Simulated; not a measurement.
# Bands by layer and vacuum level of monolayer VClO, part 3 of 4

Wanted: the bands by layer, the work function or ionisation potential, and valence spectra of monolayer VClO.

DFT, PBEsol+U, plane-wave PAW, default files, scalar-relativistic.

So far, gap on the k-mesh (eV): step 3 (relaxing the atoms) 1.50.

## (4) Bands by layer (continued)

A(k,E), total, spin dn over k along the path and E. Zero: valence-band maximum.

Values in eV⁻¹, 12 rows by 16 columns, each cell a mean:
```
1.9 1.5 1.4 2.2 2.8 3.1 3.2 3.6 3.6 2.7 2.1 1.6 1.5 1.7 2.1 2.1
0.1 0.1 0.1 0.1 0.2 0.2 0.2 0.2 0.2 0.2 0.4 0.7 0.8 0.7 0.3 0.1
0.1 0.1 0.1 0.1 0.1 0.1 0.1 0.1 0.1 0.1 0.1 0.1 0.1 0.1 0.1 0.1
0.1 0.1 0.1 0.1 0.1 0.1 0.1 0.1 0.1 0.1 0.1 0.1 0.1 0.1 0.1 0.1
0.1 0.1 0.1 0.1 0.1 0.1 0.1 0.1 0.1 0.1 0.1 0.1 0.1 0.1 0.1 0.1
1.9 1.5 0.7 1.0 1.3 1.1 0.7 0.6 0.4 0.2 0.2 0.2 0.2 0.3 0.9 1.9
1.9 2.8 4.4 5.5 5.2 4.5 3.7 3.8 4.0 3.1 3.5 2.8 2.6 3.5 3.3 1.8
2.9 2.8 3.4 2.2 2.2 3.1 3.3 2.4 2.3 3.6 2.8 3.8 3.9 2.9 2.4 2.9
2.7 2.9 1.9 1.3 1.2 1.5 2.7 3.3 3.1 3.3 4.3 4.0 4.0 3.7 2.6 2.7
3.6 3.0 2.3 2.2 2.2 2.0 1.6 2.4 3.0 1.7 0.4 0.3 0.4 0.9 3.4 3.7
0.2 0.3 0.5 1.0 1.1 1.1 1.1 0.8 0.4 1.3 2.0 1.9 1.9 1.9 0.6 0.2
0.1 0.1 0.1 0.1 0.1 0.1 0.1 0.1 0.1 0.1 0.1 0.3 0.3 0.1 0.1 0.1
```
Columns: k along the path (Å⁻¹) from 0 to 3.57 (not evenly spaced); rows upwards: E (eV) from -6.96 to 3.49.

A(k,E), top over k along the path and E. Zero: valence-band maximum.

Ten even steps from '_' (0.02 eV⁻¹) to '@' (4.51 eV⁻¹), each cell a mean:
```
................::::::::........::..........______..........
______..........____________________..................______
__....______________________________________________________
____________________________________________________________
____________________________________________________________
____________________________________________________________
____________________________________________________________
____________________________________________________________
::::::..__________________________________________......::::
______........__________________..__________________________
------::....::--::::::..........______________________::----
::::--==**##%%@@@@%%######%%%%##++--::........::--====--::::
..::------++**++++####++====--==**++**@@%%##**++==--::::....
++--....--++--==----==**++==----**%%**::--====++++**++++++++
..::::--==::..____......::--====::::====::::::::............
__..--==..______________________....::++**++==--::::....____
======::....________....................::------============
--::..________......____........____..______..........::----
..______________________________..________________________..
____________________________________________________________
____________________________________________________________
____________________________________________________________
```
Columns: k along the path (Å⁻¹) from 0 to 3.57 (not evenly spaced); rows upwards: E (eV) from -6.96 to 3.49.

A(k,E), middle over k along the path and E. Zero: valence-band maximum.

Values in eV⁻¹, 12 rows by 16 columns, each cell a mean:
```
3.8 3.6 3.7 4.3 4.1 3.6 3.4 3.3 3.6 3.4 2.9 2.4 2.3 2.7 3.2 3.7
1.7 1.6 1.3 1.0 1.2 1.6 1.5 1.6 1.6 1.4 0.8 0.7 0.8 0.7 1.0 1.6
0.2 0.2 0.1 0.1 0.1 0.2 0.3 0.3 0.3 0.5 1.2 1.5 1.5 1.5 0.9 0.2
0.2 0.2 0.2 0.1 0.1 0.1 0.2 0.2 0.3 0.3 0.5 0.8 0.7 0.3 0.2 0.2
2.5 2.3 1.5 1.0 0.9 1.5 2.3 1.9 1.9 2.6 2.6 2.2 2.3 2.7 2.6 2.5
0.5 0.7 1.6 2.4 2.7 2.2 1.3 1.6 1.5 0.7 0.5 0.7 0.7 0.7 0.6 0.5
2.5 2.9 3.2 4.0 3.9 2.7 2.0 1.9 1.9 1.7 1.7 1.2 1.3 2.5 3.7 2.5
3.1 2.7 2.9 2.3 2.2 2.7 1.7 0.8 0.9 1.6 1.9 3.0 3.5 2.8 1.8 3.0
2.2 2.7 2.1 1.2 1.2 2.0 3.9 3.2 3.0 3.9 4.4 4.6 3.9 2.4 1.5 2.2
4.9 4.1 3.5 3.4 3.5 3.4 3.7 5.6 5.4 3.0 1.5 0.8 0.9 2.3 4.6 4.7
1.5 1.7 2.2 2.5 2.4 2.0 1.7 1.9 2.2 3.0 2.2 1.8 1.8 2.0 2.1 1.7
0.1 0.1 0.2 0.3 0.5 0.8 0.6 0.2 0.1 0.4 1.8 2.0 2.0 1.7 0.3 0.1
```
Columns: k along the path (Å⁻¹) from 0 to 3.57 (not evenly spaced); rows upwards: E (eV) from -6.96 to 3.49.

Peaks of A(k,E) at the labelled points: for each region the eleven nearest the zero at most, each over 6 % of that point's highest, and the highest may be left out; weight and spread sum the levels within three half widths or 0.3 eV, so near peaks share levels. Peaks of the spectral function, the first 40 of 116 rows:

| point | weight on | E (eV) | A (1/eV) | weight near the peak | rms spread of levels (eV) |
| --- | --- | --- | --- | --- | --- |
| X | total | -3.08 | 8.887 | 4 | 0.099 |
| X | total | -2.8 | 11.75 | 8 | 0.175 |
| X | total | -2.64 | 9.844 | 6 | 0.115 |
| X | total | -2.12 | 7.247 | 2 | 0 |
| X | total | -1.56 | 6.895 | 2 | 0 |
| X | total | -0.64 | 7.331 | 4 | 0.137 |
| X | total | -0.38 | 7.282 | 4 | 0.137 |
| X | total | 2.28 | 6.65 | 2 | 0 |
| X | total | 3 | 7.194 | 2 | 0 |
| X | total | 3.46 | 9.932 | 4 | 0.064 |
| X | top | -3.08 | 3.268 | 1.663 | 0.099 |
| X | top | -2.9 | 3.484 | 1.893 | 0.139 |
| X | top | -2.12 | 2.003 | 0.564 | 0 |
| X | top | -1.56 | 3.165 | 0.959 | 0 |
| X | top | -0.64 | 0.966 | 0.704 | 0.128 |
| X | top | -0.38 | 1.645 | 0.704 | 0.128 |
| X | top | 2.28 | 0.926 | 0.281 | 0 |
| X | top | 3 | 0.605 | 0.155 | 0 |
| X | top | 3.46 | 1.373 | 0.565 | 0.064 |
| X | middle | -4.08 | 6.55 | 1.941 | 0 |
| X | middle | -2.76 | 7.946 | 3.826 | 0.093 |
| X | middle | -2.64 | 7.667 | 3.826 | 0.093 |
| X | middle | -2.12 | 3.214 | 0.864 | 0 |
| X | middle | -0.64 | 5.334 | 2.566 | 0.134 |
| X | middle | -0.38 | 3.961 | 2.566 | 0.134 |
| X | middle | 2.28 | 4.709 | 1.411 | 0 |
| X | middle | 3 | 5.915 | 1.671 | 0 |
| Γ | total | -2.86 | 9.348 | 4 | 0.114 |
| Γ | total | -2.54 | 6.266 | 4 | 0.229 |
| Γ | total | -2.04 | 21.06 | 10 | 0.106 |
| Γ | total | -1.54 | 9.608 | 3 | 0.044 |
| Γ | total | -1.18 | 4.41 | 1 | 0 |
| Γ | total | -0.58 | 3.57 | 1 | 0 |
| Γ | total | 2.52 | 3.879 | 1 | 0 |
| Γ | total | 2.94 | 5.906 | 2 | 0.053 |
| Γ | total | 3.5 | 11.72 | 6 | 0.116 |
| Γ | top | -4.28 | 0.531 | 0.159 | 0.079 |
| Γ | top | -2.86 | 2.778 | 1.11 | 0.102 |
| Γ | top | -2.54 | 2.089 | 1.034 | 0.214 |
| Γ | top | -2.04 | 7.489 | 3.211 | 0.093 |

The DOS has structure finer than the step of the table below, so its rows give means over 1 eV, whole bins alone (the curve runs from -20.6 to 3.22 eV). Peaks (eV: height): total -17.6: 6.01, -14.5: 7.67, -4.4: 7.77, -2.3: 11.3; Cl 3p -4.4: 2.39, -2.8: 5.25, -2.3: 7.03; O 2p -5.6: 2.93, -4.4: 3.56, -2.4: 3.22, -0.3: 0.870; V 3d -4.4: 1.51, -2.3: 1.25, -0.8: 3.34, 1.9: 2.31; V 4s -18.5: 0.323, -14.6: 0.420, -5.6: 0.151, -4.4: 0.144.

* holds the states left over by the projection beside any projected weight of its own. The DOS by E, zero at the valence-band maximum; means over each step; 7 of 8 lines; values in states/eV/cell:

| E (eV) | total | Cl 3p | O 2p | V 3d | V 4s | V 4p* | Cl 3s |
| --- | --- | --- | --- | --- | --- | --- | --- |
| -20 | 0 | 0 | 0 | 0 | 0 | 0 | 0 |
| -19 | 0.379 | 5.8e-4 | 0.00145 | 0.00665 | 0.0887 | 0.00355 | 4.1e-4 |
| -18 | 3.12 | 0.00310 | 0.0131 | 0.170 | 0.205 | 0.0361 | 0.00219 |
| -17 | 0.506 | 2.4e-4 | 0.00108 | 0.0452 | 0.00227 | 0.00339 | 1.3e-4 |
| -16 | 0 | 0 | 0 | 0 | 0 | 0 | 0 |
| -15 | 1.52 | 0.00574 | 0.00271 | 0.0235 | 0.0942 | 0.00383 | 1.37 |
| -14 | 2.48 | 0.0124 | 0.00342 | 0.0677 | 0.0610 | 0.00604 | 2.32 |
| -13 | 0 | 0 | 0 | 0 | 0 | 0 | 0 |
| -12 | 0 | 0 | 0 | 0 | 0 | 0 | 0 |
| -11 | 0 | 0 | 0 | 0 | 0 | 0 | 0 |
| -10 | 0 | 0 | 0 | 0 | 0 | 0 | 0 |
| -9 | 0 | 0 | 0 | 0 | 0 | 0 | 0 |
| -8 | 0 | 0 | 0 | 0 | 0 | 0 | 0 |
| -7 | 0.210 | 0.00771 | 0.129 | 0.0571 | 0.0133 | 0.00195 | 2.5e-4 |
| -6 | 2.08 | 0.102 | 1.39 | 0.457 | 0.0920 | 0.0283 | 0.0102 |
| -5 | 3.77 | 0.554 | 2.26 | 0.776 | 0.0869 | 0.0567 | 0.0171 |
| -4 | 5.48 | 1.93 | 2.33 | 1.02 | 0.0945 | 0.0664 | 0.0247 |
| -3 | 6.26 | 3.61 | 1.67 | 0.783 | 0.0676 | 0.0677 | 0.0370 |
| -2 | 6.27 | 3.99 | 1.54 | 0.657 | 0.0143 | 0.0569 | 0.0103 |
| -1 | 2.36 | 0.396 | 0.321 | 1.61 | 0.0119 | 0.0161 | 0.00251 |
| 0 | 1.57 | 0.254 | 0.326 | 0.956 | 0.0137 | 0.0140 | 0.00131 |
| 1 | 0.113 | 0.00151 | 0.00330 | 0.106 | 1.4e-4 | 0.00163 | 8.0e-5 |
| 2 | 1.76 | 0.0768 | 0.0823 | 1.54 | 0.0105 | 0.0255 | 5.4e-4 |

Simulated valence spectra by photon energy, shown to 13 eV, since a deeper line would dwarf them at some energies; the 100 % can be that line's tail at the edge; this run's widths, added to any smearing of the DOS itself: Gaussian 0.15 eV, Lorentzian 0.05 eV. Table of intensity by binding energy, zero at the valence-band maximum; values in % of the maximum within 13 eV:

| binding energy (eV) | 21.2 eV | 150 eV | 250 eV | 1486.7 eV | 9251.7 eV |
| --- | --- | --- | --- | --- | --- |
| -1.0 | 0.179 | 0.311 | 0.274 | 0.187 | 0.239 |
| -0.5 | 0.333 | 0.657 | 0.567 | 0.340 | 0.375 |
| 0.0 | 5.64 | 14.5 | 12.0 | 5.40 | 4.72 |
| 0.5 | 20.5 | 50.7 | 42.6 | 20.7 | 16.6 |
| 1.0 | 11.3 | 30.3 | 25.5 | 12.0 | 8.52 |
| 1.5 | 10.0 | 14.5 | 13.6 | 10.7 | 10.1 |
| 2.0 | 65.4 | 62.1 | 63.7 | 66.3 | 59.8 |
| 2.5 | 81.8 | 82.6 | 80.4 | 78.1 | 80.9 |
| 3.0 | 58.3 | 61.3 | 61.2 | 62.1 | 78.0 |
| 3.5 | 34.6 | 41.6 | 37.9 | 32.1 | 41.8 |
| 4.0 | 40.9 | 50.6 | 45.0 | 35.6 | 45.2 |
| 4.5 | 49.3 | 64.4 | 55.2 | 40.4 | 57.8 |
| 5.0 | 24.0 | 35.9 | 27.7 | 15.1 | 30.6 |
| 5.5 | 22.1 | 33.7 | 25.2 | 12.0 | 27.3 |
| 6.0 | 11.4 | 18.4 | 14.0 | 7.27 | 19.8 |
| 6.5 | 3.51 | 6.02 | 4.57 | 2.22 | 5.82 |
| 7.0 | 0.667 | 1.10 | 0.856 | 0.480 | 1.30 |
| 7.5 | 0.166 | 0.246 | 0.208 | 0.179 | 0.532 |
| 8.0 | 0.112 | 0.166 | 0.145 | 0.148 | 0.507 |
| 8.5 | 0.0836 | 0.127 | 0.114 | 0.137 | 0.532 |
| 9.0 | 0.0659 | 0.104 | 0.0963 | 0.136 | 0.588 |
| 9.5 | 0.0536 | 0.0904 | 0.0859 | 0.142 | 0.677 |
| 10.0 | 0.0447 | 0.0820 | 0.0806 | 0.156 | 0.806 |
| 10.5 | 0.0380 | 0.0780 | 0.0796 | 0.180 | 0.993 |
| 11.0 | 0.0327 | 0.0782 | 0.0831 | 0.218 | 1.27 |
| 11.5 | - | 0.0837 | 0.0928 | 0.280 | 1.71 |
| 12.0 | - | 0.0971 | 0.113 | 0.386 | 2.45 |
| 12.5 | - | 0.126 | 0.153 | 0.587 | 3.85 |

Maxima picked by a test of local sharpness, so broad peaks and shoulders can be missing; peaks within 0.45 eV of a curve's cut are left out. Valence peaks, by row, the first 40 of 45 rows:

| photon energy (eV) | binding energy (eV) | height (% of the maximum within 13 eV) | main shell | its share (%) |
| --- | --- | --- | --- | --- |
| 21.2 | 6.66 | 4.137 | O 2p | 76.36 |
| 21.2 | 5.56 | 24.01 | O 2p | 81.07 |
| 21.2 | 4.36 | 55.54 | Cl 3p | 47.22 |
| 21.2 | 3.81 | 40.23 | Cl 3p | 57.41 |
| 21.2 | 2.76 | 75.41 | Cl 3p | 77.05 |
| 21.2 | 2.31 | 100 | Cl 3p | 75.34 |
| 21.2 | 0.6599 | 21.71 | V 3d | 42.05 |
| 150 | 17.61 | 82.03 | O 2s | 91.84 |
| 150 | 14.46 | 63.73 | Cl 3s | 93.25 |
| 150 | 6.66 | 7.131 | O 2p | 51.17 |
| 150 | 5.56 | 36.75 | O 2p | 61.18 |
| 150 | 4.36 | 72.38 | O 2p | 39.73 |
| 150 | 3.81 | 50.07 | Cl 3p | 34.4 |
| 150 | 2.81 | 76.87 | Cl 3p | 55.94 |
| 150 | 2.31 | 100 | Cl 3p | 56.18 |
| 150 | 0.7099 | 61.78 | V 3d | 82.42 |
| 150 | 0.3599 | 50.31 | V 3d | 75.2 |
| 250 | 17.61 | 98.17 | O 2s | 94.38 |
| 250 | 14.46 | 84.95 | Cl 3s | 95.06 |
| 250 | 6.66 | 5.399 | V 3d | 46.28 |
| 250 | 5.56 | 27.4 | O 2p | 54.39 |
| 250 | 4.36 | 62.48 | Cl 3p | 37.63 |
| 250 | 3.81 | 45.18 | Cl 3p | 45.83 |
| 250 | 2.81 | 77.28 | Cl 3p | 66.88 |
| 250 | 2.26 | 100 | Cl 3p | 68.66 |
| 250 | 0.7099 | 51.62 | V 3d | 79.6 |
| 250 | 0.3599 | 42.1 | V 3d | 72.53 |
| 1487 | 17.61 | 222.9 | O 2s | 98.64 |
| 1487 | 14.46 | 412.5 | Cl 3s | 98.24 |
| 1487 | 5.56 | 13.01 | O 2p | 31.17 |
| 1487 | 4.36 | 46.25 | Cl 3p | 65.94 |
| 1487 | 3.81 | 36.91 | Cl 3p | 72.75 |
| 1487 | 2.76 | 80.04 | Cl 3p | 84.4 |
| 1487 | 2.26 | 100 | Cl 3p | 89.06 |
| 1487 | 0.7099 | 23.24 | V 3d | 52.63 |
| 9252 | 17.61 | 730.5 | O 2s | 98.32 |
| 9252 | 14.46 | 2904 | Cl 3s | 98.47 |
| 9252 | 6.66 | 6.792 | V 4s | 73.86 |
| 9252 | 5.61 | 30.26 | V 4s | 54.86 |
| 9252 | 5.01 | 31.06 | V 4s | 40.09 |

From the valence-band maximum. The planar mean, electrostatic potential by z:

| z (Å) | planar mean, electrostatic potential (eV) |
| --- | --- |
| 0.0 | 6.59 |
| 0.5 | 6.59 |
| 1.0 | 6.59 |
| 1.5 | 6.59 |
| 2.0 | 6.59 |
| 2.5 | 6.59 |
| 3.0 | 6.59 |
| 3.5 | 6.59 |
| 4.0 | 6.59 |
| 4.5 | 6.59 |
| 5.0 | 6.58 |
| 5.5 | 6.55 |
| 6.0 | 6.37 |
| 6.5 | 5.28 |
| 7.0 | 0.203 |
| 7.5 | -3.55 |
| 8.0 | -1.16 |
| 8.5 | -1.40 |
| 9.0 | -4.86 |
| 9.5 | -8.48 |
| 10.0 | -7.60 |
| 10.5 | -8.59 |
| 11.0 | -6.19 |
| 11.5 | -3.10 |
| 12.0 | -0.00869 |
| 12.5 | -3.20 |
| 13.0 | -1.94 |
| 13.5 | 4.02 |
| 14.0 | 6.15 |
| 14.5 | 6.52 |
| 15.0 | 6.58 |
| 15.5 | 6.59 |
| 16.0 | 6.59 |
| 16.5 | 6.59 |
| 17.0 | 6.59 |
| 17.5 | 6.59 |
| 18.0 | 6.59 |
| 18.5 | 6.59 |
| 19.0 | 6.59 |
| 19.5 | 6.59 |
| 20.0 | 6.59 |

The intensity has structure finer than the step of the table below, so its rows give means over 1 eV, whole bins alone (the curve runs from -20.6 to 1.42 eV). Peaks (eV: height): Cl K-beta -2.4: 100.0; Cl K-beta, E along x -4.0: 79.1; Cl K-beta, E along y -2.2: 144; Cl K-beta, E along z -2.7: 116; Cl L2,3 -14.4: 98.4.

Shapes are the site's partial DOS without matrix elements, which overweights lines from ligand s bands. The intensity by emission energy less the core level's binding energy, zero at the valence-band maximum; means over each step; 7 of 10 lines; values in % of the unpolarised maximum:

| emission energy less the core level's binding energy (eV) | Cl K-beta | Cl K-beta, E along x | Cl K-beta, E along y | Cl K-beta, E along z | Cl L2,3 | V L-alpha | O K |
| --- | --- | --- | --- | --- | --- | --- | --- |
| -20 | 0.101 | 0.0996 | 0.0967 | 0.107 | 0.0301 | 0.129 | 0.0380 |
| -19 | 0.130 | 0.114 | 0.113 | 0.162 | 0.0529 | 0.668 | 0.105 |
| -18 | 0.177 | 0.136 | 0.155 | 0.242 | 0.109 | 6.22 | 0.430 |
| -17 | 0.167 | 0.156 | 0.157 | 0.189 | 0.152 | 2.76 | 0.123 |
| -16 | 0.190 | 0.192 | 0.166 | 0.212 | 0.451 | 0.291 | 0.0679 |
| -15 | 0.353 | 0.362 | 0.213 | 0.484 | 25.4 | 1.46 | 0.166 |
| -14 | 0.443 | 0.441 | 0.252 | 0.636 | 38.5 | 2.58 | 0.200 |
| -13 | 0.310 | 0.320 | 0.268 | 0.340 | 0.568 | 0.235 | 0.115 |
| -12 | 0.358 | 0.377 | 0.325 | 0.373 | 0.166 | 0.184 | 0.145 |
| -11 | 0.450 | 0.479 | 0.406 | 0.465 | 0.0808 | 0.210 | 0.194 |
| -10 | 0.593 | 0.640 | 0.524 | 0.614 | 0.0482 | 0.272 | 0.276 |
| -9 | 0.825 | 0.907 | 0.708 | 0.861 | 0.0325 | 0.399 | 0.433 |
| -8 | 1.25 | 1.41 | 1.03 | 1.33 | 0.0243 | 0.719 | 0.839 |
| -7 | 2.38 | 2.68 | 1.86 | 2.59 | 0.0286 | 4.05 | 6.48 |
| -6 | 6.06 | 6.64 | 3.83 | 7.70 | 0.186 | 19.6 | 45.3 |
| -5 | 19.9 | 29.1 | 8.56 | 21.9 | 0.323 | 35.1 | 78.3 |
| -4 | 45.8 | 74.6 | 19.5 | 43.4 | 0.436 | 42.7 | 76.9 |
| -3 | 79.0 | 65.3 | 74.3 | 97.4 | 0.638 | 36.2 | 59.3 |
| -2 | 76.2 | 46.4 | 117 | 65.4 | 0.206 | 30.7 | 49.8 |
| -1 | 21.5 | 19.0 | 33.1 | 12.4 | 0.0552 | 64.9 | 13.0 |
| 0 | 9.49 | 9.13 | 14.5 | 4.83 | 0.0299 | 42.9 | 11.1 |

Sums over each group's atoms; left-over states aren't shared out by site. Site centres, by row:

| group | element | shell | occupied states | centre of occupied part (eV) | centre up to the window's top (eV) |
| --- | --- | --- | --- | --- | --- |
| layer 1 | Cl | 3s | 1.898 | -14.14 | -14.09 |
| layer 1 | Cl | 3p | 5.434 | -2.844 | -2.731 |
| layer 2 | V | 4s | 0.4228 | -11.07 | -10.76 |
| layer 2 | V | 3d | 3.313 | -3.259 | -1.09 |
| layer 3 | O | 2s | 1.75 | -17.56 | -17.02 |
| layer 3 | O | 2p | 4.994 | -3.875 | -3.733 |
| inner group | O | 2s | 1.75 | -17.56 | -17.02 |
| inner group | O | 2p | 4.994 | -3.875 | -3.733 |
| inner group | V | 4s | 0.4228 | -11.07 | -10.76 |
| inner group | V | 3d | 3.313 | -3.259 | -1.09 |
| other layers | Cl | 3s | 1.898 | -14.14 | -14.09 |
| other layers | Cl | 3p | 5.434 | -2.844 | -2.731 |

Window up to 3.2 eV. Shell moments, by row:

| element | shell | occupied states an atom | centre of occupied part (eV) | rms width of occupied part (eV) | centre up to the window's top (eV) | rms width up to the window's top (eV) |
| --- | --- | --- | --- | --- | --- | --- |
| Cl | 3s | 1.898 | -14.14 | 1.775 | -14.09 | 1.984 |
| Cl | 3p | 5.434 | -2.844 | 1.175 | -2.731 | 1.403 |
| V | 4s | 0.4228 | -11.07 | 6.551 | -10.76 | 6.788 |
| V | 4p* | 0.1805 | -5.486 | 5.107 | -3.765 | 5.641 |
| V | 3d | 3.313 | -3.259 | 3.554 | -1.09 | 3.992 |
| O | 2s | 1.75 | -17.56 | 2.016 | -17.02 | 3.82 |
| O | 2p | 4.994 | -3.875 | 1.631 | -3.733 | 1.873 |

Shapes are the site's partial DOS without matrix elements, which overweights lines from ligand s bands. Emission peaks, by row:

| line | energy (eV) | height (%) |
| --- | --- | --- |
| Cl K-beta | -2.41 | 100 |
| Cl K-beta, E along x | -3.96 | 79.14 |
| Cl K-beta, E along x | -2.76 | 64.33 |
| Cl K-beta, E along x | -0.8599 | 18.71 |
| Cl K-beta, E along y | -2.21 | 143.8 |
| Cl K-beta, E along z | -2.71 | 115.9 |
| Cl L2,3 | -14.41 | 100 |
| V L-alpha | -17.61 | 10.87 |
| V L-alpha | -14.36 | 5.34 |
| V L-alpha | -5.56 | 27.29 |
| V L-alpha | -4.36 | 50.07 |
| V L-alpha | -2.81 | 38.88 |
| V L-alpha | -2.31 | 41.42 |
| V L-alpha | -0.6599 | 100 |
| O K | -5.56 | 73.41 |
| O K | -4.41 | 100 |
| O K | -2.41 | 86.76 |
| O K | -0.4099 | 21.95 |
| O K, E along x | -5.66 | 57.78 |
| O K, E along x | -4.51 | 94.31 |
| O K, E along x | -2.41 | 97.17 |
| O K, E along x | -0.3099 | 31.52 |
| O K, E along y | -5.56 | 129.6 |
| O K, E along y | -4.21 | 73.48 |
| O K, E along y | -2.46 | 63.61 |
| O K, E along y | -0.5599 | 7.062 |
| O K, E along z | -4.41 | 137.3 |
| O K, E along z | -2.36 | 100.8 |
| O K, E along z | -0.4099 | 28.88 |

Recipe: projected DOS times atomic cross section and asymmetry factor (linear light, 0° from the polarisation), occupied states only, Fermi edge at 300 K, a Lorentzian width of 0.05 eV growing by 0 eV per eV of binding energy, and a resolution of 0.15 eV. Each atom is damped by exp[−depth/(λ cos θ)], θ = 0° from the normal, λ from the universal curve. Curves are cut 10 eV under the photon energy, above any shell that the free atom's threshold puts out of reach, or at the lower edge of the window: 11.2 eV at 21.2 eV, 20.6 eV at 150 eV, 20.6 eV at 250 eV, 20.6 eV at 1486.7 eV and 20.6 eV at 9251.7 eV. A star in tables and legends marks shells that hold the states left over by the projection (0.6 % of the filled ones), a stand-in for orbitals that the files don't project on. Matrix elements of the solid and inelastic losses aren't modelled, nor non-dipole terms, which matter above 3 keV.

Share of each shell in the spectrum's area (%), by photon energy:

| shell | 21.2 eV | 150 eV | 250 eV | 1486.7 eV | 9251.7 eV |
| --- | --- | --- | --- | --- | --- |
| Cl 3s | 0.0 | 9.0 | 12.4 | 39.2 | 68.2 |
| Cl 3p | 57.4 | 24.8 | 30.2 | 24.8 | 5.3 |
| V 4s | 0.1 | 0.3 | 0.5 | 1.8 | 4.2 |
| V 3d | 9.0 | 29.0 | 23.7 | 4.5 | 0.3 |
| O 2s | 0.0 | 14.4 | 18.0 | 27.0 | 21.7 |
| O 2p | 33.6 | 22.5 | 15.1 | 2.6 | 0.2 |

Cost of the run (SCF, states at listed k-points, fields at the nuclei and DOS, PBEsol+U, spin-polarised, VClO, 6 atoms, k-mesh 8×8×1, cutoff 420 eV): 45 s of wall time on 4 threads of Intel Xeon Platinum 8488C (Sapphire Rapids), shared host.

[end of part 3 of 4]

[Logs are printed without paths, hosts, clocks, repeated set-up lines and the standing remarks that a program may print on its own settings, such as how far it seeks lower states.]

[Hosts, paths, dates, database ids (printed as entryN), source tags and the programs' standing remarks are cut or masked in the printed files.]

[Maps of the electrostatic potential energy from the program leave out the sawtooth potential of an applied field or a dipole correction, so their vacuum need not be flat; work functions include it.]
